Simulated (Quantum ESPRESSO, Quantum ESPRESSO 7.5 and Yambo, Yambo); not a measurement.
# CF (chair-type functionalised monolayer): G0W0 with Yambo, start to end

Aim: the G0W0 gap of CF (chair-type functionalised monolayer) on PBE, step by step.

Method: PBE and many-body steps on it, plane waves, in Quantum ESPRESSO 7.5 and Yambo 5.3.0.

**What was measured.**

- Gap 3 eV: optical gap from absorption onset; lower bound for the real band gap; optical absorption spectroscopy; monolayer (highly fluorinated graphene on quartz, XeF2 at 70 C) (“Fluorographene: Two Dimensional Counterpart of Teflon”, 2010, arxiv:1006.3016).

## 1. The starting structure

The cell holds 4 atoms: 2 C and 2 F. Cell: a = 2.607 Å, b = 2.607 Å, c = 15.000 Å, α = 90.0°, β = 90.0°, γ = 120.0°. Vacuum lies along c.

The structure was relaxed with PBE. The runs that relaxed it are not among those shown.

## 2. Ground state

This step: Quantum ESPRESSO 7.5; DFT, PBE, plane waves, norm-conserving pseudopotentials.

The ground-state density comes first.

pw.in

```
&control
  calculation = 'scf'
  prefix = 'x'
  outdir = 'o'
  pseudo_dir = 'pseudo'
/
&system
  ibrav = 0
  nat = 4
  ntyp = 2
  ecutwfc = 74.0
  nbnd = 17
  force_symmorphic = .true.
/
&electrons
  conv_thr = 1e-10
  electron_maxstep = 80
  mixing_beta = 0.5
/
ATOMIC_SPECIES
  C 12.011 C.upf
  F 18.998 F.upf
CELL_PARAMETERS angstrom
  2.6065076832 0.0000000002 0.0000000000
  -1.3032538418 2.2573018687 0.0000000000
  0.0000000000 0.0000000000 15.0000000000
ATOMIC_POSITIONS crystal
  C 0.3333333333 0.6666666667 0.5163894685
  C 0.6666666667 0.3333333333 0.4836105315
  F 0.3333333333 0.6666666667 0.6078480406
  F 0.6666666667 0.3333333333 0.3921519594
K_POINTS automatic
  15 15 1 0 0 0
```

Launch:

```bash
> OMP_NUM_THREADS=1 mpirun -n 8 pw.x -nk 8 -in pw.in > pw.out
```

The program printed:

```text
Program PWSCF v.7.5 starts

     This program is part of the open-source Quantum ESPRESSO suite
     for quantum simulation of materials; please cite
         "P. Giannozzi et al., J. Phys.:Condens. Matter 21 395502 (2009);
         "P. Giannozzi et al., J. Phys.:Condens. Matter 29 465901 (2017);
         "P. Giannozzi et al., J. Chem. Phys. 152 154105 (2020);
     in publications or presentations arising from this work. More details at
     Message from routine setup:
     using ibrav=0 with symmetry is DISCOURAGED, use correct ibrav instead

     G-vector sticks info

     bravais-lattice index     =            0
     lattice parameter (alat)  =       4.9256  a.u.
     unit-cell volume          =     595.5751 (a.u.)^3
     number of atoms/cell      =            4
     number of atomic types    =            2
     number of electrons       =        22.00
     number of Kohn-Sham states=           17
     kinetic-energy cutoff     =      74.0000  Ry
     charge density cutoff     =     296.0000  Ry
     scf convergence threshold =      1.0E-10
     mixing beta               =       0.5000
     number of iterations used =            8  plain     mixing
     Exchange-correlation= PBE
                           (   1   4   3   4   0   0   0)

     celldm(1)=   4.925586  celldm(2)=   0.000000  celldm(3)=   0.000000
     celldm(4)=   0.000000  celldm(5)=   0.000000  celldm(6)=   0.000000

     crystal axes: (cart. coord. in units of alat)
               a(1) = (   1.000000   0.000000   0.000000 )
               a(2) = (  -0.500000   0.866025   0.000000 )
               a(3) = (   0.000000   0.000000   5.754827 )

     reciprocal axes: (cart. coord. in units 2 pi/alat)
               b(1) = (  1.000000  0.577350 -0.000000 )
               b(2) = ( -0.000000  1.154701  0.000000 )
               b(3) = (  0.000000 -0.000000  0.173767 )
     Pseudo is Norm-conserving + core correction, Zval =  4.0
     Generated using ONCVPSP code by D. R. Hamann
     Using radial grid of 1248 points,  4 beta functions with:
     Pseudo is Norm-conserving + core correction, Zval =  7.0
     Generated using ONCVPSP code by D. R. Hamann
     Using radial grid of  832 points,  5 beta functions with:
     C                 4.00    12.01100     C ( 1.00)
     F                 7.00    18.99800     F ( 1.00)

     12 Sym. Ops., with inversion, found

   Cartesian axes

     site n.     atom                  positions (alat units)
         1        C      tau(   1) = (  -0.0000000   0.5773503   2.9717319  )
         2        C      tau(   2) = (   0.5000000   0.2886751   2.7830948  )
         3        F      tau(   3) = (  -0.0000000   0.5773503   3.4980601  )
         4        F      tau(   4) = (   0.5000000   0.2886751   2.2567666  )

     number of k points=    27
                       cart. coord. in units 2pi/alat
        k(    1) = (   0.0000000   0.0000000   0.0000000), wk =   0.0088889
        k(    2) = (  -0.0000000   0.0769800   0.0000000), wk =   0.0533333
        k(    3) = (  -0.0000000   0.1539601   0.0000000), wk =   0.0533333
        k(    4) = (  -0.0000000   0.2309401   0.0000000), wk =   0.0533333
        k(    5) = (  -0.0000000   0.3079201   0.0000000), wk =   0.0533333
        k(    6) = (  -0.0000000   0.3849002   0.0000000), wk =   0.0533333
        k(    7) = (  -0.0000000   0.4618802   0.0000000), wk =   0.0533333
        k(    8) = (  -0.0000000   0.5388603   0.0000000), wk =   0.0533333
        k(    9) = (   0.0666667   0.1154701   0.0000000), wk =   0.0533333
        k(   10) = (   0.0666667   0.1924501   0.0000000), wk =   0.1066667
     [... 15 further rows ...]
        k(   26) = (   0.2666667   0.5388603   0.0000000), wk =   0.1066667
        k(   27) = (   0.3333333   0.5773503   0.0000000), wk =   0.0177778

     Dense  grid:    51425 G-vectors     FFT dimensions: (  27,  27, 160)

     Initial potential from superposition of free atoms

     starting charge      21.9999, renormalised to      22.0000
     Starting wfcs are   16 randomized atomic wfcs +    1 random wfcs

     per-process dynamical memory:    40.3 Mb

     Self-consistent Calculation

     iteration #  1     ecut=    74.00 Ry     beta= 0.50

     Threshold (ethr) on eigenvalues was too large:
     Diagonalizing with lowered threshold

     total energy              =    -122.58801253 Ry
     estimated scf accuracy    <       0.19185971 Ry

     iteration #  2     ecut=    74.00 Ry     beta= 0.50

     total energy              =    -122.60274213 Ry
     estimated scf accuracy    <       0.03626710 Ry

     iteration #  3     ecut=    74.00 Ry     beta= 0.50

     total energy              =    -122.60733810 Ry
     estimated scf accuracy    <       0.00749577 Ry

     iteration #  4     ecut=    74.00 Ry     beta= 0.50

     total energy              =    -122.60807808 Ry
     estimated scf accuracy    <       0.00021747 Ry

     iteration #  5     ecut=    74.00 Ry     beta= 0.50

     total energy              =    -122.60809884 Ry
     estimated scf accuracy    <       0.00001798 Ry

     iteration #  6     ecut=    74.00 Ry     beta= 0.50

     total energy              =    -122.60810178 Ry
     estimated scf accuracy    <       0.00000035 Ry

     iteration #  7     ecut=    74.00 Ry     beta= 0.50

     total energy              =    -122.60810188 Ry
     estimated scf accuracy    <       0.00000002 Ry

     iteration #  8     ecut=    74.00 Ry     beta= 0.50

     total energy              =    -122.60810188 Ry
     estimated scf accuracy    <          9.9E-10 Ry

     iteration #  9     ecut=    74.00 Ry     beta= 0.50

     End of self-consistent calculation

          k = 0.0000 0.0000 0.0000 (  6437 PWs)   bands (ev):

   -28.4357 -27.9356 -19.1549 -11.9588  -9.0006  -7.1582  -7.1582  -5.9923
    -5.9923  -2.8997  -2.8997   0.2999   4.4289   4.4853   4.4853   4.8910
     5.9591

          k =-0.0000 0.0770 0.0000 (  6425 PWs)   bands (ev):

   -28.3970 -27.9079 -19.0870 -11.9233  -9.0329  -7.4565  -7.2544  -6.0690
    -6.0080  -3.2047  -3.0074   0.5474   4.4744   4.6107   4.7810   5.0439
     6.0855

          k =-0.0000 0.1540 0.0000 (  6413 PWs)   bands (ev):

   -28.2855 -27.8290 -18.8836 -11.8250  -9.1456  -8.2350  -7.5166  -6.2846
    -6.0567  -3.9089  -3.2689   1.0765   4.5712   4.9672   5.5112   5.5703
     6.4544

          k =-0.0000 0.2309 0.0000 (  6410 PWs)   bands (ev):

     [... further k-points ...]

     highest occupied, lowest unoccupied level (ev):    -2.8997    0.2999

!    total energy              =    -122.60810188 Ry
     estimated scf accuracy    <          6.3E-11 Ry

     The total energy is the sum of the following terms:
     one-electron contribution =    -678.50824104 Ry
     hartree contribution      =     346.12309947 Ry
     xc contribution           =     -30.58130378 Ry
     ewald contribution        =     240.35834346 Ry

     convergence has been achieved in   9 iterations

     XML data file, charge density, pseudopotentials, collected wavefunctions

=------------------------------------------------------------------------------=
   JOB DONE.
=------------------------------------------------------------------------------=
```

Elapsed: 9.8 s, on 8 MPI ranks of Arm Neoverse V2, shared host; peak memory 0.62 GiB.

Numbers from this step:

- total energy: -1668.1682 eV
- gap: 3.200 eV
- k of the valence top: 0, 0, 0
- k of the conduction bottom: 0, 0, 0
- least direct gap: 3.200 eV

The gap is direct, at Γ.

## 3. Empty states on the mesh, 9×9×1 mesh, 36 bands

The sums over transitions need many empty states on a uniform mesh; this step solves for them.

Changes to pw.in since step 2:

```diff
@@ -1,3 +1,3 @@
 &control
-  calculation = 'scf'
+  calculation = 'nscf'
   prefix = 'x'
@@ -11,3 +11,3 @@
   ecutwfc = 74.0
-  nbnd = 17
+  nbnd = 36
   force_symmorphic = .true.
@@ -15,5 +15,6 @@
 &electrons
-  conv_thr = 1e-10
+  conv_thr = 1e-9
   electron_maxstep = 80
-  mixing_beta = 0.5
+  diago_full_acc = .true.
+  diago_thr_init = 5e-6
 /
@@ -32,2 +33,2 @@
 K_POINTS automatic
-  15 15 1 0 0 0
+  9 9 1 0 0 0
```

Launch:

```bash
> OMP_NUM_THREADS=1 mpirun -n 8 pw.x -nk 4 -in pw.in > pw.out
```

The program printed:

```text
[banner, memory and clock lines left out]
Program PWSCF v.7.5 starts

     Atomic positions and unit cell read from directory:
     o/x.save/

     Message from routine setup:
     using ibrav=0 with symmetry is DISCOURAGED, use correct ibrav instead

     bravais-lattice index     =            0
     lattice parameter (alat)  =       4.9256  a.u.
     unit-cell volume          =     595.5751 (a.u.)^3
     number of atoms/cell      =            4
     number of atomic types    =            2
     number of electrons       =        22.00
     number of Kohn-Sham states=           36
     kinetic-energy cutoff     =      74.0000  Ry
     charge density cutoff     =     296.0000  Ry
     Exchange-correlation= PBE
                           (   1   4   3   4   0   0   0)

     celldm(1)=   4.925586  celldm(2)=   0.000000  celldm(3)=   0.000000
     celldm(4)=   0.000000  celldm(5)=   0.000000  celldm(6)=   0.000000

     crystal axes: (cart. coord. in units of alat)
               a(1) = (   1.000000   0.000000   0.000000 )
               a(2) = (  -0.500000   0.866025   0.000000 )
               a(3) = (   0.000000   0.000000   5.754827 )

     reciprocal axes: (cart. coord. in units 2 pi/alat)
               b(1) = (  1.000000  0.577350 -0.000000 )
               b(2) = ( -0.000000  1.154701  0.000000 )
               b(3) = (  0.000000 -0.000000  0.173767 )
     Pseudo is Norm-conserving + core correction, Zval =  4.0
     Generated using ONCVPSP code by D. R. Hamann
     Using radial grid of 1248 points,  4 beta functions with:
     Pseudo is Norm-conserving + core correction, Zval =  7.0
     Generated using ONCVPSP code by D. R. Hamann
     Using radial grid of  832 points,  5 beta functions with:
     C                 4.00    12.01100     C ( 1.00)
     F                 7.00    18.99800     F ( 1.00)

     12 Sym. Ops., with inversion, found

   Cartesian axes

     site n.     atom                  positions (alat units)
         1        C      tau(   1) = (  -0.0000000   0.5773503   2.9717319  )
         2        C      tau(   2) = (   0.5000000   0.2886751   2.7830948  )
         3        F      tau(   3) = (  -0.0000000   0.5773503   3.4980601  )
         4        F      tau(   4) = (   0.5000000   0.2886751   2.2567666  )

     number of k points=    12
                       cart. coord. in units 2pi/alat
        k(    1) = (   0.0000000   0.0000000   0.0000000), wk =   0.0246914
        k(    2) = (  -0.0000000   0.1283001   0.0000000), wk =   0.1481481
        k(    3) = (  -0.0000000   0.2566001   0.0000000), wk =   0.1481481
[...]
k(   11) = (   0.2222222   0.5132002   0.0000000), wk =   0.2962963
        k(   12) = (   0.3333333   0.5773503   0.0000000), wk =   0.0493827

     Dense  grid:    51425 G-vectors     FFT dimensions: (  27,  27, 160)

     The potential is recalculated from file :
     o/x.save/charge-density

     Starting wfcs are   16 randomized atomic wfcs +   20 random wfcs

     Band Structure Calculation

     End of band structure calculation

          k = 0.0000 0.0000 0.0000 (  6437 PWs)   bands (ev):

   -28.4358 -27.9357 -19.1549 -11.9588  -9.0007  -7.1582  -7.1582  -5.9924
    -5.9924  -2.8997  -2.8997   0.2999   4.4288   4.4853   4.4853   4.8910
     5.9591   7.5618   8.7863   9.4532  11.1366  11.8383  12.2503  14.7641
[...]
27.7474  29.1158  29.1158  29.5414

          k =-0.0000 0.1283 0.0000 (  6411 PWs)   bands (ev):

[...]
26.1373  27.6740  27.9175  28.4961

          k =-0.0000 0.2566 0.0000 (  6400 PWs)   bands (ev):

[...]
7.2496   8.9450   9.5270   9.9536  11.3124  13.0966  13.7397  15.5101
    17.5079  18.9116  19.2585  20.6932  21.0858  22.2442  22.6112  23.2322
    24.5175  24.7810  25.8948  26.6692

          k =-0.0000 0.3849 0.0000 (  6394 PWs)   bands (ev):

     [... further k-points ...]

     highest occupied, lowest unoccupied level (ev):    -2.8997    0.2999

     XML data file, pseudopotentials, collected wavefunctions
```

Run time: 3.6 s. Hardware: 8 MPI ranks; peak memory 0.46 GiB; 23 s of CPU time.

Numbers from this step:

* gap: 3.200 eV
* k of the valence top: 0, 0, 0
* k of the conduction bottom: 0, 0, 0
* least direct gap: 3.200 eV
* k points computed: 12
* lowest point of the top converged band, above the valence top: 25.01 eV

On this mesh the gap is 3.200 eV.

## 4. Conversion and set-up

This step: Yambo 5.3.0; conversion and set-up on PBE, plane waves, norm-conserving pseudopotentials.

The states are converted to the many-body program's format and the q mesh is built.

Launch:

```bash
> (cd o/x.save; p2y > p2y.log; mv SAVE ../..); yambo > setup.log
```

The program printed:

```text
 Yambo, version 5.3.0

 [02] CORE Variables Setup
 =========================

  [02.01] Unit cells
  ==================

  Cell kind             :  HCP
  Atoms in the cell     :  C  F
  number of C  atoms    :  2
  number of F  atoms    :  2

  List of atomic masses
  Mass of C     :  12.01100
  Mass of F     :  18.99800

  List of atomic coordinates    : [cc]
  C1       : -0.49824E-09   2.8438       14.638      order 1
  C2       :   2.46279   1.42189  13.70837  order 2
  F1       : -0.49824E-09   2.8438       17.230      order 3
  F2       :   2.46279   1.42189  11.11590  order 4

  Alat factors          :   4.92559   4.26568  28.34589 [a.u.]
  Direct lattice volume :  595.5751 [a.u.]
  Direct lattice vectors:  A[ 1 ]  A[ 2 ]  A[ 3 ]
   A[ 1 ]:   1.0000      0.88601E-10   0.0000      [iru]
    4.9256      0.37795E-09   0.0000      [cc]
   A[ 2 ]: -0.500000  1.000000  0.000000  [iru]
  -2.462793  4.265682  0.000000  [cc]
   A[ 3 ]:  0.000000  0.000000  1.000000  [iru]
    0.00000   0.00000  28.34589  [cc]

  Recip. lattice volume :  0.416489 [a.u.]
  Recip. lattice vectors:  B[ 1 ]  B[ 2 ]  B[ 3 ]
   B[ 1 ]:  1.000000  0.500000  0.000000  [iku]
   1.275622  0.736481 -0.000000  [cc]
   B[ 2 ]: -0.88601E-10   1.0000       0.0000      [iku]
  -0.11302E-09   1.4730       0.0000      [cc]
   B[ 3 ]:  0.000000  0.000000  1.000000  [iku]
   0.000000 -0.000000  0.221661  [cc]

  [02.02] Symmetries
  ==================

  Inversion symmetry    : yes
  Spatial inversion     : yes
  Inversion index       :   7
  K-space Time-reversal : no
  Magnetic symmetries   : no
  Group table correct   : yes
  Symmetries units      :  [cc]

   [S  1]:   1.0000      0.34236E-26   0.0000      0.17004E-15   1.0000       0.0000       0.0000       0.0000       1.0000
   [S  2]:   1.0000      0.15346E-09   0.0000      0.17720E-09  -1.0000       0.0000       0.0000       0.0000      -1.0000
   [S  3]: -0.500000  0.866025  0.000000 -0.866025 -0.500000  0.000000  0.000000  0.000000  1.000000
[...]
[S 11]:  0.500000  0.866025  0.000000  0.866025 -0.500000  0.000000  0.000000  0.000000  1.000000
   [S 12]:  0.500000 -0.866025  0.000000 -0.866025 -0.500000  0.000000  0.000000  0.000000  1.000000

  [02.03] Reciprocal space
  ========================

  nG shells         :  2641
  nG charge         :   51425
  nG WFs            :   8345
  nC WFs            :   6437
  G-vecs. in first 80 shells:  [ Number ]
    1   3   5   7   9  11  13  19  31
    43   45   57   69   71   83   95   97  109
   111  123  125  137  143  155  167  179  181
[...]
739   751   775   777   789   801   825   837
  ...
  Shell energy in first 80 shells:  [ mHa ]
[...]
6612.35      6792.05      6795.92      7099.82      7311.82      7373.92      7406.22      7593.65      7618.22
[...]
WF components:   6411
  K [ 3]         [rlu]:  0.47460E-26  0.22222       0.0000
         WF components:   6400
[...]
K [ 8]         [rlu]:  0.111111  0.333333  0.000000
[...]
K [ 9]         [rlu]:  0.111111  0.444444  0.000000
[...]
K [10]         [rlu]:  0.222222  0.222222  0.000000
[...]
K [11]         [rlu]:  0.222222  0.333333  0.000000
         WF components:   6400
  K [12]         [rlu]:  0.333333  0.333333  0.000000
         WF components:   6399

  [02.05] Energies & Occupations
  ==============================

  [X] === General ===
  [X] Electronic Temperature                        :  0.000000  0.000000 [eV K]
  [X] Bosonic    Temperature                        :  0.000000  0.000000 [eV K]
  [X] Finite Temperature mode                       : no
  [X] El. density                                   :  0.24928E+24 [cm-3]
  [X] Fermi Level                                   : -2.899677 [eV]

  [X] === Gaps and Widths ===
  [X] Conduction Band Min                           :  3.199542 [eV]
  [X] Valence Band Max                              :  0.000000 [eV]
  [X] Filled Bands                                  :  11
  [X] Empty Bands                                   :   12   36
  [X] Direct Gap                                    :  3.199542 [eV]
  [X] Direct Gap localized at k                     :  1
  [X] Indirect Gap                                  :  3.199542 [eV]
  [X] Indirect Gap between kpts                     :  1  1
  [X] Last valence band width                       :  2.951579 [eV]
  [X] 1st conduction band width                     :  5.716029 [eV]

  E @ K [ 1]:  [eV]
  -25.53610 -25.03601 -16.25521  -9.05915  -6.10101  -4.25855  -4.25855  -3.09269
[...]
occ @ K [ 1]
[...]
E @ K [ 2]:  [eV]
[...]
occ @ K [ 2]
[...]
E @ K [ 3]:  [eV]
[...]
occ @ K [ 3]
[...]
E @ K [ 8]:  [eV]
[...]
occ @ K [ 8]
[...]
E @ K [ 9]:  [eV]
[...]
occ @ K [ 9]
[...]
E @ K [10]:  [eV]
[...]
occ @ K [10]
[...]
E @ K [11]:  [eV]
[...]
occ @ K [11]
[...]
E @ K [12]:  [eV]
[...]
occ @ K [12]
[...]
2.000000  2.000000  2.000000  0.000000  0.000000  0.000000  0.000000  0.000000
   0.000000  0.000000  0.000000  0.000000  0.000000  0.000000  0.000000  0.000000

 [03] Transferred momenta grid and indexing
 ==========================================

 IBZ Q-points                                      :  12
 BZ  Q-points                                      :   81

 K/Q-points units:
 rlu = crystal or reduced units; cc = cartesian coordinates; iku = interal k-units

 Q [ 1]         [rlu]:  0.000000  0.000000  0.000000
 Q [ 2]         [rlu]:  0.21816E-16  0.11111       0.0000
 Q [ 3]         [rlu]:  0.43632E-16  0.22222       0.0000
[...]
Q [ 8]         [rlu]:  0.111111  0.333333  0.000000
 Q [ 9]         [rlu]:  0.111111  0.444444  0.000000
 Q [10]         [rlu]:  0.222222  0.222222  0.000000
 Q [11]         [rlu]:  0.222222  0.333333  0.000000
 Q [12]         [rlu]:  0.333333  0.333333  0.000000

  [03.01] X indexes
  =================

   [03.01.01] Sigma indexes
   ========================

 [06] Game Over & Game summary
```

(Continued in part 2 of 2.)

[Paths, hosts, dates, memory and timing lines, banners, echoed tables and standing remarks are left out of the program output.]

[Logs are printed without paths, hosts, clocks, repeated set-up lines and the standing remarks that a program may print on its own settings, such as how far it seeks lower states.]

[Runs of the session that timed out or met a known fault of the program may be left out.]

[Hosts, paths, dates, database ids (printed as entryN), source tags and the programs' standing remarks are cut or masked in the printed files.]
